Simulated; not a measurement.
# LiMnPO4: paramagnetic NMR shifts

How far does Mn shift the 7Li, 31P and 17O resonances of LiMnPO4 at 298 K?

Main program and level: unnamed code; DFT, PBEsol+U, plane-wave PAW, default files (PAW set soft_2), collinear spin, scalar-relativistic.

### 1. Set-up

It takes space group Pc (No. 7, monoclinic). The conventional cell has a = 8.818 Å, b = 5.246 Å, c = 8.499 Å, α = 90.00°, β = 108.88°, γ = 90.00°. Nearest to Mn lie 4 O at 2.04 to 2.08 Å. Nearest to Mn lie 4 O at 2.05 to 2.09 Å. P has 4 O at 1.55 to 1.56 Å nearest. Nearest to P lie 4 O at 1.55 to 1.56 Å. Nearest to O lie 1 P at 1.55 Å and 1 Li at 2.01 Å and 1 Mn at 2.05 Å. Nearest to O lie 1 P at 1.55 Å and 1 Li at 2.04 Å and 1 Mn at 2.08 Å. Farther neighbours and most contacts between anions are not listed.

The cell is a computed entry of the Materials Project; it need not be the form that is stable at ambient conditions. The atoms were relaxed beforehand at this level of theory at fixed cell, with all moments parallel.

### 2. Saturated spin state

With all Mn moments parallel, the spin density at each nucleus is that of the fully magnetised paramagnet. A Hubbard U holds the open shell closer to the ion than the plain functional does, which changes how much spin reaches the ligands.

File input.yaml:

```yaml
crystal:
  lattice:
    - [8.8184327317, 0.0, 0.0]
    - [0.0, 5.246141, 0.0]
    - [-2.7504096661, 0.0, 8.0421389546]
  atoms:
    - { symbol: Mn, position: [0.7373523652, 0.8177053311, 0.8417623834], spin: 5.0 }
    - { symbol: Mn, position: [0.2517781289, 0.6799964998, 0.4842948424], spin: 5.0 }
    - { symbol: Mn, position: [0.7373523652, 0.1822946689, 0.3417623834], spin: 5.0 }
    - { symbol: Mn, position: [0.2517781289, 0.3200035002, 0.9842948424], spin: 5.0 }
    - { symbol: P, position: [0.369897102, 0.8094028689, 0.8580425836] }
    - { symbol: P, position: [0.8638133565, 0.3085932083, 0.7355877593] }
    - { symbol: P, position: [0.369897102, 0.1905971311, 0.3580425836] }
    - { symbol: P, position: [0.8638133565, 0.6914067917, 0.2355877593] }
    - { symbol: O, position: [0.0103440034, 0.2517218362, 0.8906862107] }
    - { symbol: O, position: [0.3973971107, 0.0999920221, 0.8879873567] }
    - { symbol: O, position: [0.5104381662, 0.689465635, 0.8096362967] }
    - { symbol: O, position: [0.2153129921, 0.7555842922, 0.7106768068] }
    - { symbol: O, position: [0.7136561718, 0.1993135101, 0.7710094521] }
    - { symbol: O, position: [0.8432397118, 0.5994854977, 0.7028101314] }
    - { symbol: O, position: [0.3554224791, 0.3218052439, 0.5158855403] }
    - { symbol: O, position: [0.0103440034, 0.7482781638, 0.3906862107] }
    - { symbol: O, position: [0.3973971107, 0.9000079779, 0.3879873567] }
    - { symbol: O, position: [0.8865214328, 0.1691324144, 0.5840819151] }
    - { symbol: O, position: [0.5104381662, 0.310534365, 0.3096362967] }
    - { symbol: O, position: [0.2153129921, 0.2444157078, 0.2106768068] }
    - { symbol: O, position: [0.7136561718, 0.8006864899, 0.2710094521] }
    - { symbol: O, position: [0.8432397118, 0.4005145023, 0.2028101314] }
    - { symbol: O, position: [0.3554224791, 0.6781947561, 0.0158855403] }
    - { symbol: O, position: [0.8865214328, 0.8308675856, 0.0840819151] }
    - { symbol: Li, position: [0.498982644, 0.313917647, 0.748727382] }
    - { symbol: Li, position: [0.9846433354, 0.8198185443, 0.6126113394] }
    - { symbol: Li, position: [0.498982644, 0.686082353, 0.248727382] }
    - { symbol: Li, position: [0.9846433354, 0.1801814557, 0.1126113394] }
magnetization:
  spin_polarized: true
kpoints:
  mp_grid: { grid: [3, 5, 3] }
scf:
  lower_state_search: "off"
  occupations: { method: fermi_dirac, width: 0.02 }
hamiltonian:
  xc: pbesol
  hubbard: [{ species: Mn, l: d, u_eff: 3.9 }]
output:
  efg:
    contact_densities: true
    quadrupole_moments_barn: { Mn: 0.33, O: -0.02558, Li: -0.0401 }
  forces: false
  write_density: true
  write_potential: true
  elf: true
  volumetric_format: npy
```

Launch:

```bash
$ dft run input.yaml --threads 4 --pin off --max-ram 16384MiB --backend cpu --events-out ev --progress --plain --runs-dir out
```

Numbers of over 12 decimals in the logs are rounded to 6 here.

The log of the run:

```text
[a pick of lines, long numbers rounded; other set-up, energy and force rows are left out]
Functional definition: PBEsol
Crystal: 28 atoms, lattice volume = 372.051 Å³
Basis set: ecut = 420 eV, 7279 PW (Γ)
Symmetry: 2 space group operations
Magnetic group: BNS 7.24 (UNI 31), of the structure as read, at distance tolerance 7.2e-5 Å
k-points: 15 of 45 (time reversal used)
Functional: x = pbesol(κ = 0.804, μ = 0.123457), c = pbesol(β = 0.046)
SCF iter   1: F=—  HF=-28264.593718 eV  |F-HF|=—  |Δ(HF+E_count)|=         —  Δρ=1.44e-1 (↑7.94e-2 ↓1.44e-1)  dr2=2.01e2  dr2_m=5.62e0  M=18.940 μB ∫|m|=18.940 μB  β_m=0.30  ethr=3.10e-3  ⟨swp⟩=6.8  Hψ=17450  notcnv=0  defer=154
preconditioner: auto → Kerker (q_TF=auto, 2.435 Å⁻¹)  [metal: Δε(μ)=0.020 eV  Ē_g=14.030 eV  σ=0.020 eV  W_gap=0.24  n_scr=82 (ndim 8)  ℏωp=23.4 eV  f_vac=0.056  D(μ)=24.94/eV (n_scr^D=266)]
SCF iter   2: F=—  HF=-28241.915527 eV  |F-HF|=—  |Δ(HF+E_count)|=    2.27e1  Δρ=3.31e-2 (↑3.31e-2 ↓3.18e-2)  dr2=1.97e1  dr2_m=1.44e-1  M=20.000 μB ∫|m|=20.004 μB  β_m=0.30  ethr=3.10e-3  ⟨swp⟩=3.6  Hψ=9161  notcnv=0  defer=754
preconditioner: auto → Resta (q_TF=auto, 2.435 Å⁻¹)  ε∞=3.6  [insulator: Δε(μ)=3.789 eV  Ē_g=14.544 eV  σ=0.020 eV  W_gap=1.00  n_scr=82 (ndim 8)  ℏωp=23.4 eV  f_vac=0.055  D(μ)=0.00/eV (n_scr^D=0)  ε∞_Penn≈3.6]
SCF iter   3: F=—  HF=-28237.873866 eV  |F-HF|=—  |Δ(HF+E_count)|=    4.04e0  Δρ=1.94e-2 (↑1.94e-2 ↓1.79e-2)  dr2=6.73e0  dr2_m=7.31e-2  M=20.000 μB ∫|m|=20.007 μB  β_m=0.30  ethr=3.10e-3  ⟨swp⟩=2.9  Hψ=6754  notcnv=0  defer=753
SCF iter   4: F=—  HF=-28236.852646 eV  |F-HF|=—  |Δ(HF+E_count)|=    1.02e0  Δρ=1.37e-2 (↑1.37e-2 ↓1.31e-2)  dr2=2.98e0  dr2_m=3.97e-2  M=20.000 μB ∫|m|=20.012 μB  β_m=0.61  ethr=3.10e-3  ⟨swp⟩=2.4  Hψ=4830  notcnv=0  defer=752
SCF iter   5: F=—  HF=-28236.502937 eV  |F-HF|=—  |Δ(HF+E_count)|=   3.50e-1  Δρ=3.09e-3 (↑2.60e-3 ↓3.09e-3)  dr2=1.68e-1  dr2_m=3.55e-3  M=20.000 μB ∫|m|=20.034 μB  β_m=0.69  ethr=1.58e-3  ⟨swp⟩=3.8  Hψ=6338  notcnv=0  defer=745
SCF iter   6: F=—  HF=-28236.559484 eV  |F-HF|=—  |Δ(HF+E_count)|=   5.65e-2  Δρ=2.30e-3 (↑2.30e-3 ↓1.15e-3)  dr2=3.67e-2  dr2_m=1.90e-3  M=20.000 μB ∫|m|=20.045 μB  β_m=0.76  ethr=8.92e-5  ⟨swp⟩=3.9  Hψ=7402  notcnv=0  defer=743
SCF iter   7: F=—  HF=-28236.575248 eV  |F-HF|=—  |Δ(HF+E_count)|=   1.58e-2  Δρ=6.09e-4 (↑6.09e-4 ↓3.28e-4)  dr2=3.15e-3  dr2_m=2.25e-4  M=20.000 μB ∫|m|=20.047 μB  β_m=0.86  ethr=1.95e-5  ⟨swp⟩=4.0  Hψ=6878  notcnv=0  defer=742
SCF iter   8: F=—  HF=-28236.579641 eV  |F-HF|=—  |Δ(HF+E_count)|=   4.39e-3  Δρ=2.47e-4 (↑2.45e-4 ↓2.47e-4)  dr2=1.01e-3  dr2_m=6.04e-6  M=20.000 μB ∫|m|=20.047 μB  β_m=0.87  ethr=1.68e-6  ⟨swp⟩=2.7  Hψ=6241  notcnv=0  defer=741
SCF iter   9: F=—  HF=-28236.580706 eV  |F-HF|=—  |Δ(HF+E_count)|=   1.06e-3  Δρ=1.87e-4 (↑1.49e-4 ↓1.87e-4)  dr2=3.29e-4  dr2_m=3.69e-6  M=20.000 μB ∫|m|=20.047 μB  β_m=0.75  ethr=5.40e-7  ⟨swp⟩=2.3  Hψ=5931  notcnv=0  defer=741
SCF iter  10: F=—  HF=-28236.580751 eV  |F-HF|=—  |Δ(HF+E_count)|=   4.43e-5  Δρ=5.52e-5 (↑5.52e-5 ↓3.79e-5)  dr2=1.53e-5  dr2_m=4.51e-6  M=20.000 μB ∫|m|=20.047 μB  β_m=0.88  ethr=1.75e-7  ⟨swp⟩=2.7  Hψ=5769  notcnv=0  defer=738
SCF iter  11: F=—  HF=-28236.580702 eV  |F-HF|=—  |Δ(HF+E_count)|=   4.83e-5  Δρ=3.26e-5 (↑3.26e-5 ↓2.68e-5)  dr2=9.62e-6  dr2_m=1.47e-7  M=20.000 μB ∫|m|=20.047 μB  β_m=0.72  ethr=8.16e-9  ⟨swp⟩=3.0  Hψ=6384  notcnv=0  defer=738
SCF iter  12: F=—  HF=-28236.580702 eV  |F-HF|=—  |Δ(HF+E_count)|=   1.34e-7  Δρ=6.76e-6 (↑6.76e-6 ↓5.46e-6)  dr2=4.75e-7  dr2_m=5.30e-8  M=20.000 μB ∫|m|=20.047 μB  β_m=0.86  ethr=5.11e-9  ⟨swp⟩=2.1  Hψ=5570  notcnv=0  defer=738
SCF iter  13: F=-28236.580704 eV  HF=-28236.580704 eV  |F-HF|=6.06e-8  |Δ(HF+E_count)|=   1.20e-6  Δρ=2.76e-6 (↑2.76e-6 ↓2.12e-6)  dr2=6.49e-8  dr2_m=5.07e-9  M=20.000 μB ∫|m|=20.047 μB  ethr=5.32e-11  ⟨swp⟩=15.4  Hψ=21616  notcnv=0
SCF 1 converged in 13 iterations: F = -28236.580704 eV  dr2 = 6.49e-8
SCF converged after 13 iterations
Magnetization: 20.0000 μB (104.0000 up, 84.0000 down)
Absolute magnetization: 20.0499 μB (∫|ρ↑−ρ↓|, with the PAW one-centre terms)
Per-site moments (μB) at R_I (Å): [(4.069935, 0.843122), (4.082473, 0.845169), (4.069935, 0.843122), (4.082473, 0.845169), (0.00685988, 0.639144), (0.00741818, 0.638252), (0.00685988, 0.639144), (0.00741818, 0.638252), (0.021403, 0.638252), (0.016782, 0.640061), (0.023894, 0.643179), (0.025334, 0.639280), (0.021850, 0.643116), (0.018505, 0.639931), (0.019639, 0.639144), (0.021403, 0.638252), (0.016782, 0.640061), (0.021186, 0.639107), (0.023894, 0.643179), (0.025334, 0.639280), (0.021850, 0.643116), (0.018505, 0.639931), (0.019639, 0.639144), (0.021186, 0.639107), (0.000723442, 0.798704), (0.000488534, 0.809250), (0.000723442, 0.798704), (0.000488534, 0.809250)]
Free energy (F): -28236.580704 eV
Fermi energy:    5.512386 eV
--- PAW observables at the nuclei: V_zz in 10²¹ V/m², potentials from the cell's mean, atoms counted from 1 ---
  atom   1  Mn V_zz =    +1.472196   η = 0.3714   by run symmetry: allowed   C_q = +11.7472 MHz
            electrostatic potential = -3024.111141 V   contact ρ = 87575.487852 e/Å³   contact ρ_s (e/Å³): all electrons -4.344404, valence +5.521931
[...]
electrostatic potential = -618.793763 V   contact ρ = 2142.311908 e/Å³   contact ρ_s (e/Å³): all electrons +0.229365, valence +0.259768
  atom  11  O  V_zz =    +8.851267   η = 0.3333   by run symmetry: allowed   C_q = -5.4747 MHz
            electrostatic potential = -618.771978 V   contact ρ = 2142.072016 e/Å³   contact ρ_s (e/Å³): all electrons +0.286807, valence +0.330519
  atom  12  O  V_zz =    +8.044077   η = 0.3393   by run symmetry: allowed   C_q = -4.9754 MHz
            electrostatic potential = -619.003735 V   contact ρ = 2142.427324 e/Å³   contact ρ_s (e/Å³): all electrons +0.322862, valence +0.368668
  atom  13  O  V_zz =    +8.438353   η = 0.5354   by run symmetry: allowed   C_q = -5.2193 MHz
            electrostatic potential = -618.902946 V   contact ρ = 2142.260445 e/Å³   contact ρ_s (e/Å³): all electrons +0.262061, valence +0.302425
  atom  14  O  V_zz =    +8.718527   η = 0.4683   by run symmetry: allowed   C_q = -5.3926 MHz
            electrostatic potential = -618.846742 V   contact ρ = 2142.274659 e/Å³   contact ρ_s (e/Å³): all electrons +0.218146, valence +0.252871
  atom  15  O  V_zz =    +8.478505   η = 0.4549   by run symmetry: allowed   C_q = -5.2441 MHz
            electrostatic potential = -618.907509 V   contact ρ = 2142.328168 e/Å³   contact ρ_s (e/Å³): all electrons +0.241595, valence +0.278033
  atom  16  O  V_zz =    +8.948473   η = 0.2514   by run symmetry: allowed   C_q = -5.5348 MHz
            electrostatic potential = -618.982684 V   contact ρ = 2141.976510 e/Å³   contact ρ_s (e/Å³): all electrons +0.319499, valence +0.356091
  atom  17  O  V_zz =    +8.719217   η = 0.4870   by run symmetry: allowed   C_q = -5.3930 MHz
            electrostatic potential = -618.793763 V   contact ρ = 2142.311908 e/Å³   contact ρ_s (e/Å³): all electrons +0.229365, valence +0.259768
  atom  18  O  V_zz =    +8.743675   η = 0.3672   by run symmetry: allowed   C_q = -5.4082 MHz
            electrostatic potential = -618.930830 V   contact ρ = 2142.192662 e/Å³   contact ρ_s (e/Å³): all electrons +0.275758, valence +0.313946
  atom  19  O  V_zz =    +8.851267   η = 0.3333   by run symmetry: allowed   C_q = -5.4747 MHz
            electrostatic potential = -618.771978 V   contact ρ = 2142.072016 e/Å³   contact ρ_s (e/Å³): all electrons +0.286807, valence +0.330519
  atom  20  O  V_zz =    +8.044077   η = 0.3393   by run symmetry: allowed   C_q = -4.9754 MHz
            electrostatic potential = -619.003735 V   contact ρ = 2142.427324 e/Å³   contact ρ_s (e/Å³): all electrons +0.322862, valence +0.368668
  atom  21  O  V_zz =    +8.438353   η = 0.5354   by run symmetry: allowed   C_q = -5.2193 MHz
            electrostatic potential = -618.902946 V   contact ρ = 2142.260445 e/Å³   contact ρ_s (e/Å³): all electrons +0.262061, valence +0.302425
  atom  22  O  V_zz =    +8.718527   η = 0.4683   by run symmetry: allowed   C_q = -5.3926 MHz
            electrostatic potential = -618.846742 V   contact ρ = 2142.274659 e/Å³   contact ρ_s (e/Å³): all electrons +0.218146, valence +0.252871
  atom  23  O  V_zz =    +8.478505   η = 0.4549   by run symmetry: allowed   C_q = -5.2441 MHz
            electrostatic potential = -618.907509 V   contact ρ = 2142.328168 e/Å³   contact ρ_s (e/Å³): all electrons +0.241595, valence +0.278033
  atom  24  O  V_zz =    +8.743675   η = 0.3672   by run symmetry: allowed   C_q = -5.4082 MHz
            electrostatic potential = -618.930830 V   contact ρ = 2142.192662 e/Å³   contact ρ_s (e/Å³): all electrons +0.275758, valence +0.313946
  atom  25  Li V_zz =    +0.052929   η = 0.4316   by run symmetry: allowed   C_q = -0.0513 MHz
            electrostatic potential = -167.415752 V   contact ρ = 92.989098 e/Å³   contact ρ_s (e/Å³): all electrons +0.002987, valence +0.003011
  atom  26  Li V_zz =    +0.077706   η = 0.1899   by run symmetry: allowed   C_q = -0.0753 MHz
            electrostatic potential = -167.404010 V   contact ρ = 92.972569 e/Å³   contact ρ_s (e/Å³): all electrons +0.005804, valence +0.005706
  atom  27  Li V_zz =    +0.052929   η = 0.4316   by run symmetry: allowed   C_q = -0.0513 MHz
            electrostatic potential = -167.415752 V   contact ρ = 92.989098 e/Å³   contact ρ_s (e/Å³): all electrons +0.002987, valence +0.003011
  atom  28  Li V_zz =    +0.077706   η = 0.1899   by run symmetry: allowed   C_q = -0.0753 MHz
            electrostatic potential = -167.404010 V   contact ρ = 92.972569 e/Å³   contact ρ_s (e/Å³): all electrons +0.005804, valence +0.005706
--- Band table (eV; the first three rows and the last of 30) ---
  k-point 0 ↑: bands = ["-75.9558", "-75.9558", "-75.9352", "-75.9352", "-44.8994", "-44.8993", "-44.8484", "-44.8484", "-44.8254", "-44.8254", "-44.8088", "-44.8088", "-44.7983", "-44.7982", "-44.7891", "-44.7891", "-38.6395", "-38.6394", "-38.6348", "-38.6348", "-16.8191", "-16.7313", "-16.7220", "-16.6858", "-14.3763", "-14.2991", "-14.2908", "-14.2688", "-14.2600", "-14.2406", "-14.2376", "-14.2049", "-14.1763",  [...]
  k-point 1 ↑: bands = ["-75.9558", "-75.9558", "-75.9352", "-75.9352", "-44.8994", "-44.8993", "-44.8484", "-44.8484", "-44.8254", "-44.8254", "-44.8088", "-44.8088", "-44.7983", "-44.7982", "-44.7891", "-44.7891", "-38.6394", "-38.6394", "-38.6348", "-38.6348", "-16.7963", "-16.7516", "-16.7149", "-16.6976", "-14.3557", "-14.3167", "-14.2780", "-14.2654", "-14.2496", "-14.2438", "-14.2328", "-14.2049", "-14.1854",  [...]
  k-point 2 ↑: bands = ["-75.9558", "-75.9558", "-75.9352", "-75.9352", "-44.8994", "-44.8993", "-44.8484", "-44.8484", "-44.8254", "-44.8254", "-44.8089", "-44.8088", "-44.7983", "-44.7982", "-44.7891", "-44.7891", "-38.6395", "-38.6394", "-38.6348", "-38.6348", "-16.8014", "-16.7292", "-16.7101", "-16.6816", "-14.3719", "-14.3134", "-14.2978", "-14.2725", "-14.2674", "-14.2595", "-14.2432", "-14.2102", "-14.1854",  [...]
  k-point 14 ↓: bands = ["-70.9838", "-70.9838", "-70.9722", "-70.9722", "-40.0244", "-40.0244", "-39.9778", "-39.9777", "-39.9385", "-39.9385", "-39.9334", "-39.9333", "-39.9212", "-39.9212", "-39.8990", "-39.8990", "-38.6383", "-38.6382", "-38.6337", "-38.6336", "-16.6836", "-16.6668", "-16.6111", "-16.6049", "-14.2904", "-14.2765", "-14.2423", "-14.2362", "-14.1948", "-14.1756", "-14.1337", "-14.1262", "-14.1070", [...]
Occupation matrices written to <dir>
```

The job ended after 46 s (4 threads of Intel Xeon Platinum 8488C (Sapphire Rapids), shared host; peak memory 2.2 GiB; 3 min of CPU time).

The cell holds 20.00 μB on 4 Mn, so S = 2.50. The contact field is B = (2μ₀/3) μB ρ_s, 7.769 T for 1 e/Å³, and A_iso = γB/(2πS) sums over all ions. The valence part leaves out the polarisation of the shells that the files keep in the core (H has none; for Li and Na most or all inner electrons count as valence):

```csv
site,atom,atoms in cell,links to Mn,field (T),valence part (T),A_iso (MHz)
Li(1),25,2,4 Mn through links of 105 to 111° (4),0.0232,0.0234,0.154
Li(2),26,2,3 Mn through links of 95° (2) and 105 to 110° (2),0.0451,0.0443,0.299
P(1),5,2,4 Mn through links of 115 to 122° (3) and 131° (1),2.97,2.92,20.5
P(2),6,2,"4 Mn through links of 113 to 119° (2), 127° (1) and 141° (1)",3.45,3.39,23.8
O(1),9,2,bonded to 1 Mn at 2.05 Å,2.48,2.77,-5.73
O(2),10,2,bonded to 1 Mn at 2.08 Å,1.78,2.02,-4.12
O(3),11,2,bonded to 1 Mn at 2.04 Å,2.23,2.57,-5.15
O(4),12,2,bonded to 1 Mn at 2.09 Å,2.51,2.86,-5.79
O(5),13,2,bonded to 1 Mn at 2.08 Å,2.04,2.35,-4.70
O(6),14,2,bonded to 1 Mn at 2.07 Å,1.69,1.96,-3.91
O(7),15,2,bonded to 1 Mn at 2.07 Å,1.88,2.16,-4.34
O(8),18,2,bonded to 1 Mn at 2.06 Å,2.14,2.44,-4.95
```

Spin density in the ac plane at fractional y = 0.169, with atoms of Mn and P and O and Li within 0.2 Å of it.

Values in e/Å³, 13 rows by 16 columns, each cell a mean:
```
0.0 0.0 0.1 0.3 0.3 0.0 0.0 0.0 0.0 0.0 0.0 0.0 0.0 0.0 0.0 0.0
0.0 0.0 0.0 0.1 0.0 0.0 0.0 0.0 0.0 0.0 0.0 0.0 0.0 0.0 0.0 0.0
0.0 0.0 0.0 0.0 0.0 0.0 0.0 0.0 0.0 0.0 0.0 0.0 0.0 0.0 0.0 0.0
0.0 0.0 0.0 0.0 0.0 0.0 0.0 0.0 0.0 0.0 0.0 0.0 0.0 0.0 0.0 0.0
0.0 0.0 0.0 0.0 0.0 0.0 0.0 0.0 0.0 0.0 0.0 0.0 0.0 0.0 0.0 0.0
0.0 0.0 0.0 0.0 0.0 0.0 0.0 0.0 0.0 0.0 0.0 0.0 0.0 0.0 0.0 0.0
0.0 0.0 0.0 0.0 0.0 0.0 0.0 0.0 0.0 0.0 0.0 0.0 0.1 0.0 0.0 0.0
0.0 0.0 0.0 0.0 0.0 0.0 0.0 0.0 0.0 0.0 0.1 1.1 1.7 0.4 0.0 0.0
0.0 0.0 0.0 0.0 0.0 0.0 0.0 0.0 0.0 0.0 0.5 4.7 4.1 0.4 0.0 0.0
0.0 0.0 0.0 0.0 0.0 0.0 0.0 0.0 0.0 0.0 0.3 1.1 0.5 0.1 0.0 0.0
0.0 0.0 0.0 0.0 0.0 0.0 0.0 0.0 0.0 0.0 0.0 0.1 0.0 0.0 0.0 0.0
0.0 0.0 0.0 0.0 0.1 0.0 0.0 0.0 0.0 0.0 0.0 0.0 0.0 0.0 0.0 0.0
0.0 0.0 0.0 0.2 0.3 0.1 0.0 0.0 0.0 0.0 0.0 0.0 0.0 0.0 0.0 0.0
```
Columns run along a (8.8 Å), rows up along c (8.5 Å). Atoms in or near the plane, at fractional coordinates: Mn at (0.74, 0.34), P at (0.37, 0.36), O at (0.71, 0.77), O at (0.89, 0.58), Li at (0.98, 0.11).

(Continued in part 2 of 2.)

[Logs are printed without paths, hosts, clocks, repeated set-up lines and the standing remarks that a program may print on its own settings, such as how far it seeks lower states.]

[Hosts, paths, dates, database ids (printed as entryN), source tags and the programs' standing remarks are cut or masked in the printed files.]
